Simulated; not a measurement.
**hypothetical Cr3In: which magnetic order is lowest**

A self-consistent run ends on one state, which hangs on the start. Several orders of hypothetical Cr3In are therefore started and their energies compared.

Program: an electronic-structure code. Level of theory: r²SCAN; plane-wave spin-polarised DFT, collinear, default PAW files, relaxation of atoms and cell. Results are calculated unless marked as measured.

This is a report of a sequence of runs, with most program output left out.

In doubt: couplings from runs with rigid moments are approximate, which bears on exchange couplings and what follows from them.

## (1) The starting structure

The structure is cubic, space group Pm-3m (No. 221). Conventional cell: a = 3.856 Å, b = 3.856 Å, c = 3.856 Å, α = 90.00°, β = 90.00°, γ = 90.00°. In has 12 Cr at 2.73 Å nearest. Cr has 4 In at 2.73 Å and 8 Cr at 2.73 Å nearest. invented: GaNi3 (Pm-3m) with In for Ga, Cr for Ni. Farther neighbours are not listed.

## (2) Coarse relaxation

Lattice and positions are set free, within the symmetry that the program keeps.

input.yaml

```yaml
crystal:
  lattice:
    - [3.856286, 0.0, 0.0]
    - [0.0, 3.856286, 0.0]
    - [0.0, 0.0, 3.856286]
  atoms:
    - { symbol: In, position: [0.0, 0.0, 0.0] }
    - { symbol: Cr, position: [0.5, 0.0, 0.5], spin: 2.5 }
    - { symbol: Cr, position: [0.0, 0.5, 0.5], spin: 2.5 }
    - { symbol: Cr, position: [0.5, 0.5, 0.0], spin: 2.5 }
magnetization:
  spin_polarized: true
kpoints:
  mp_grid: { grid: [8, 8, 8] }
hamiltonian:
  xc: r2scan
scf:
  occupations: { method: fermi_dirac, width: 0.15 }
  lower_state_search: "off"
relax:
  adjacent_minimum: "off"
  f_tol: 0.05
  max_steps: 40
  cell: { stress_tol: 0.5 }
```

Command:

```
$ dft run input.yaml --threads 2 --pin off --max-ram 5120MiB --backend cpu --events-out ev --progress --plain --runs-dir out
```

Elapsed: 98 s, on 2 threads of Arm Neoverse V1, shared host; peak memory 0.64 GiB; 3.2 min of CPU time.

Relaxation path:

```
step  energy less that of the first step (eV)  largest force component (eV/Å)  pressure (GPa)  volume (Å³)
   1                                   0.0000                          0.0000           25.15        57.35
   2                                  -0.8435                          0.0000            6.06        66.15
   3                                  -0.9138                          0.0000            0.97        69.53
   4                                  -0.9159                          0.0000            0.13        70.22
  5*                                  -0.9233                          0.0000            0.16        70.22
```

Relaxation steps marked * repeat the geometry before them on a plane-wave basis chosen anew for their cell, so energy and pressure can jump there.

The run keeps the 48 symmetry operations that it works with, so distortions that break them were not tested.

```
conventional cell, symmetrised  before  after   change
                         a (Å)   3.856  4.126   +7.0 %
                         b (Å)   3.856  4.126   +7.0 %
                         c (Å)   3.856  4.126   +7.0 %
              volume (Å³/atom)   14.34  17.55  +22.4 %
```

The relaxation ends with a pressure of 0.16 GPa.

## (3) Relaxation

This relaxation starts from the cell in which the run before ended, with a plane-wave basis chosen for that cell.

input.yaml, the sections that differ from step 2:

```yaml
crystal:
  lattice:
    - [4.12558242, 0.0, 0.0]
    - [0.0, 4.12558242, 0.0]
    - [0.0, 0.0, 4.12558242]
  atoms:
    - { symbol: In, position: [0.0, 0.0, 0.0] }
    - { symbol: Cr, position: [0.5, 0.0, 0.5], spin: 2.5 }
    - { symbol: Cr, position: [0.0, 0.5, 0.5], spin: 2.5 }
    - { symbol: Cr, position: [0.5, 0.5, 0.0], spin: 2.5 }
kpoints:
  mp_grid: { grid: [12, 12, 12] }
relax:
  adjacent_minimum: "off"
  f_tol: 0.01
  max_steps: 60
  cell: {}
# magnetization, hamiltonian, scf: as in step 2
```

Run time: 2.2 min. Hardware: 2 threads; peak memory 0.81 GiB; 4.1 min of CPU time.

Little changed from the start: no atom moved by 0.005 Å and no cell edge by 0.1 %.

## (4) Start 1: ferro +++

The density is converged from the given moments; the state reached depends on that start.

All moments start parallel, the simplest order.

input.yaml, the sections that differ from step 3:

```yaml
crystal:
  lattice:
    - [4.12747662, 0.0, 0.0]
    - [0.0, 4.12747662, 0.0]
    - [0.0, 0.0, 4.12747662]
  atoms:
    - { symbol: In, position: [0.0, 0.0, 0.0] }
    - { symbol: Cr, position: [0.5, 0.0, 0.5], spin: 2.5 }
    - { symbol: Cr, position: [0.0, 0.5, 0.5], spin: 2.5 }
    - { symbol: Cr, position: [0.5, 0.5, 0.0], spin: 2.5 }
checkpoint:
  write: ground.run
  compress: false
  write_wavefunctions: false
  write_every: 100000
# magnetization, kpoints, hamiltonian, scf: as in step 3
# relax: removed
```

Run time: 45 s. Hardware: 2 threads; peak memory 0.75 GiB.

Site moment by atom:

```
atom  site moment (μB)
 In1             -0.20
 Cr2              3.60
 Cr3              3.60
 Cr4              3.60
```

The run ends ferromagnetic, with moments up to 3.60 μB.

## (5) Order 2, typed as antiferro q=(0,0,1/2) +−−++−

Wavevectors q are in fractions of the reciprocal vectors of the first cell as typed.

Now an order with opposed moments, at the same cutoff and smearing.

The cell is doubled to 8 atoms to hold this order.

input.yaml, the sections that differ from step 4:

```yaml
crystal:
  lattice:
    - [4.12747662, 0.0, 0.0]
    - [0.0, 4.12747662, 0.0]
    - [0.0, 0.0, 8.25495324]
  atoms:
    - { symbol: In, position: [0.0, 0.0, 0.0] }
    - { symbol: In, position: [0.0, 0.0, 0.5] }
    - { symbol: Cr, position: [0.5, 0.0, 0.25], spin: 2.5 }
    - { symbol: Cr, position: [0.5, 0.0, 0.75], spin: -2.5 }
    - { symbol: Cr, position: [0.0, 0.5, 0.25], spin: -2.5 }
    - { symbol: Cr, position: [0.0, 0.5, 0.75], spin: 2.5 }
    - { symbol: Cr, position: [0.5, 0.5, 0.0], spin: 2.5 }
    - { symbol: Cr, position: [0.5, 0.5, 0.5], spin: -2.5 }
kpoints:
  mp_grid: { grid: [12, 12, 6] }
# magnetization, hamiltonian, scf, checkpoint: as in step 4
```

It took 3.5 min on 2 threads; peak memory 1.9 GiB; 6.8 min of CPU time.

Site moment by atom:

```
atom  site moment (μB)
 In1             -0.04
 In2              0.04
 Cr3              3.71
 Cr4             -3.71
 Cr5             -3.71
 Cr6              3.71
 Cr7              3.77
 Cr8             -3.77
```

The run ends antiferromagnetic, with moments up to 3.77 μB, 273 meV an atom below the first run in free energy.

## (6) Run 3 (antiferro q=(0,0,1/2) +−+−+−)

A self-consistent run from these starting moments shows which magnetic state they lead to.

The cell is doubled to 8 atoms to hold this order.

input.yaml: that of step 5 with these lines changed.

```diff
@@ -10,4 +10,4 @@
     - { symbol: Cr, position: [0.5, 0.0, 0.75], spin: -2.5 }
-    - { symbol: Cr, position: [0.0, 0.5, 0.25], spin: -2.5 }
-    - { symbol: Cr, position: [0.0, 0.5, 0.75], spin: 2.5 }
+    - { symbol: Cr, position: [0.0, 0.5, 0.25], spin: 2.5 }
+    - { symbol: Cr, position: [0.0, 0.5, 0.75], spin: -2.5 }
     - { symbol: Cr, position: [0.5, 0.5, 0.0], spin: 2.5 }
```

The job ended after 3.9 min (2 threads; peak memory 1.9 GiB).

Site moment by atom:

```
atom  site moment (μB)
 In1             -0.04
 In2              0.04
 Cr3              3.72
 Cr4             -3.72
 Cr5              3.72
 Cr6             -3.72
 Cr7              3.75
 Cr8             -3.75
```

The run ends antiferromagnetic, with moments up to 3.75 μB, 83.9 meV an atom below the first run in free energy.

## (7) Order 4, typed as antiferro q=(0,1/2,1/2) +−+−+−

This order needs a doubled cell of 8 atoms.

This run holds the same structure in another cell (b 4.127 → 8.255 Å, c 8.255 → 5.837 Å, α 90.0 → 45.0°).

input.yaml, the sections that differ from step 6:

```yaml
crystal:
  lattice:
    - [4.12747662, 0.0, 0.0]
    - [0.0, 8.25495324, 0.0]
    - [0.0, 4.12747662, 4.12747662]
  atoms:
    - { symbol: In, position: [0.0, 0.0, 0.0] }
    - { symbol: In, position: [0.0, 0.5, 0.0] }
    - { symbol: Cr, position: [0.5, 0.75, 0.5], spin: 2.5 }
    - { symbol: Cr, position: [0.5, 0.25, 0.5], spin: -2.5 }
    - { symbol: Cr, position: [0.0, 0.0, 0.5], spin: 2.5 }
    - { symbol: Cr, position: [0.0, 0.5, 0.5], spin: -2.5 }
    - { symbol: Cr, position: [0.5, 0.25, 0.0], spin: 2.5 }
    - { symbol: Cr, position: [0.5, 0.75, 0.0], spin: -2.5 }
kpoints:
  mp_grid: { grid: [12, 6, 12] }
# magnetization, hamiltonian, scf, checkpoint: as in step 6
```

The job ended after 6 min (2 threads; peak memory 2.7 GiB).

Residual by cycle:

cycle, log10 residual and a bar from the least value:
```
        1        1.6 ##############################
        3       -0.2 #######################
        4       -0.5 ######################
        6       -1.3 ###################
        7       -1.5 ##################
        9       -2.1 ################
       10       -2.4 ###############
       12       -3.0 ############
       13       -4.0 #########
       15       -5.4 ###
       16       -5.6 ##
       18       -6.3
```

The run was cut off at its time limit.

After 18 cycles the residual stands at 5.5e-7.

## (8) Ranking

Lowest of the starts tried; no proof of the ground state. Ranking, by row:

```
                 typed order        final state  order kept  energy over the lowest (meV an atom)  energy (meV a magnetic atom)  largest moment (μB)  net moment (μB a cell)  atoms
antiferro q=(0,0,1/2) +--++-  antiferromagnetic         yes                                     0                             0                3.772                       0      8
antiferro q=(0,0,1/2) +-+-+-  antiferromagnetic         yes                                 189.4                         252.6                3.752                       0      8
                   ferro +++      ferromagnetic         yes                                 273.3                         364.4                3.596                   11.18      4
```

## (9) Do the couplings give these energies?

Couplings from a run on the lowest state (rigid moments), for some of the shells:

```
 pair  distance (Å)  mean J (meV)  range within the shell (meV)
Cr–Cr          2.92         -39.9                            36
Cr–Cr          4.13          2.26                           3.2
Cr–Cr          5.06          2.58                           2.1
Cr–Cr          5.84         -2.29                           7.0
Cr–Cr          6.53        -0.838                          0.61
```

With E = −Σ J e·e over ordered pairs, summed pair by pair out to 7.15 Å, the orders cost (meV a magnetic atom):

```
                 typed order  self-consistent  from the couplings
antiferro q=(0,0,1/2) +--++-              0.0                 0.0
antiferro q=(0,0,1/2) +-+-+-            252.6               394.3
                   ferro +++            364.4               565.6
```

## (10) Summary of results

- lowest state found: antiferromagnetic (typed antiferro q=(0,0,1/2) +−−++−)
- largest site moment in that state: 3.77 μB
- net moment a cell in that state: 0 μB
- next state: antiferromagnetic, 253 meV a magnetic atom higher

What this shows: Of the runs that finished, the antiferromagnetic state from the start «antiferro q=(0,0,1/2) +−−++−» lies lowest, with moments up to 3.77 μB, 253 meV a magnetic atom below the next, another antiferromagnetic state. The moments on Cr change by no more than 5 % between the orders, so they keep their size. The couplings rank the orders as the self-consistent runs do; the largest miss is 201 meV, on an order at 364 meV. Not in the ranking, since the run did not finish: «antiferro q=(0,1/2,1/2) +−+−+−». Over both relaxations the volume changed by +22.6 %. The shortest Cr–Cr distance went from 2.73 to 2.92 Å.

What this leaves open: Only free energies at a smearing of 0.15 eV are compared; with states at the Fermi level the differences shift at zero width. Only the starts of this study were tried, which is no proof of the ground state: further patterns and wavevectors are not in the ranking. The program's own search for lower states was off in the run that this rests on. The compound is invented; its stability against other structures was not tested.

[Logs and program files are shortened in this print: banners, set-up blocks, solver, clock and traceback lines can be left out without a mark of their own.]

[Logs are printed without paths, hosts, clocks, repeated set-up lines and the standing remarks that a program may print on its own settings, such as how far it seeks lower states.]

[Hosts, paths, dates, database ids (printed as entryN), source tags and the programs' standing remarks are cut or masked in the printed files.]

[Where a cell is said to come from a database of computed structures, the database is the Materials Project.]
